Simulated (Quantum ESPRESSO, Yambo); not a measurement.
Planning a run of Yambo 5.3.0 on PbO (Massicot). The input:

```
optics
bss
bse
em1s
dipoles
rim_cut
RandQpts= 1000000
RandGvec= 1 RL
Chimod= "HARTREE"
BSKmod= "SEX"
BSEmod= "resonant"
BSSmod= "h"
BSENGexx= 30 Ry
BSENGBlk= 6 Ry
% BSEQptR
 1 | 1 |
%
% BSEBands
 45 | 64 |
%
% BEnRange
 0 | 8 | eV
%
% BDmRange
 0.1 | 0.1 | eV
%
BEnSteps= 161
% BLongDir
 0 | 0 | 1 |
%
% BndsRnXs
 1 | 161 |
%
NGsBlkXs= 6 Ry
% LongDrXs
 1 | 1 | 1 |
%
% KfnQP_E
 0.587 | 1.0 | 1.0 |
%
BSHayTrs= -0.02
```

```sh
OMP_NUM_THREADS=2 mpirun -n 2 yambo -F bse5.in -J bse5,bse3_W -C bse5 > bse5.log
```

The stored states that it reads are on a 2×2×4 mesh. It takes space group Pbcm (No. 57, orthorhombic). The conventional cell has a = 5.893 Å, b = 5.490 Å, c = 4.753 Å, α = 90.00°, β = 90.00°, γ = 90.00°. Nearest to Pb lie 4 O at 2.22 to 2.48 Å. Nearest to O lie 4 Pb at 2.22 to 2.48 Å. Farther neighbours and most contacts between anions are not listed.

**Question.** How long will it take on 2 MPI ranks of Arm Neoverse V1, shared host, and how much memory?

It took 28 s; on shared hardware allow 14 s to 56 s. Peak host memory was 0.8 GiB.

The kernel grows as the square of the matrix size, and full diagonalisation as its cube.

[Paths, hosts, dates, memory and timing lines, banners, echoed tables and standing remarks are left out of the program output.]

[Logs are printed without paths, hosts, clocks, repeated set-up lines and the standing remarks that a program may print on its own settings, such as how far it seeks lower states.]

[Runs of the session that timed out or met a known fault of the program may be left out.]

[Hosts, paths, dates, database ids (printed as entryN), source tags and the programs' standing remarks are cut or masked in the printed files.]

[This study's Quantum ESPRESSO runs used version 7.5.]
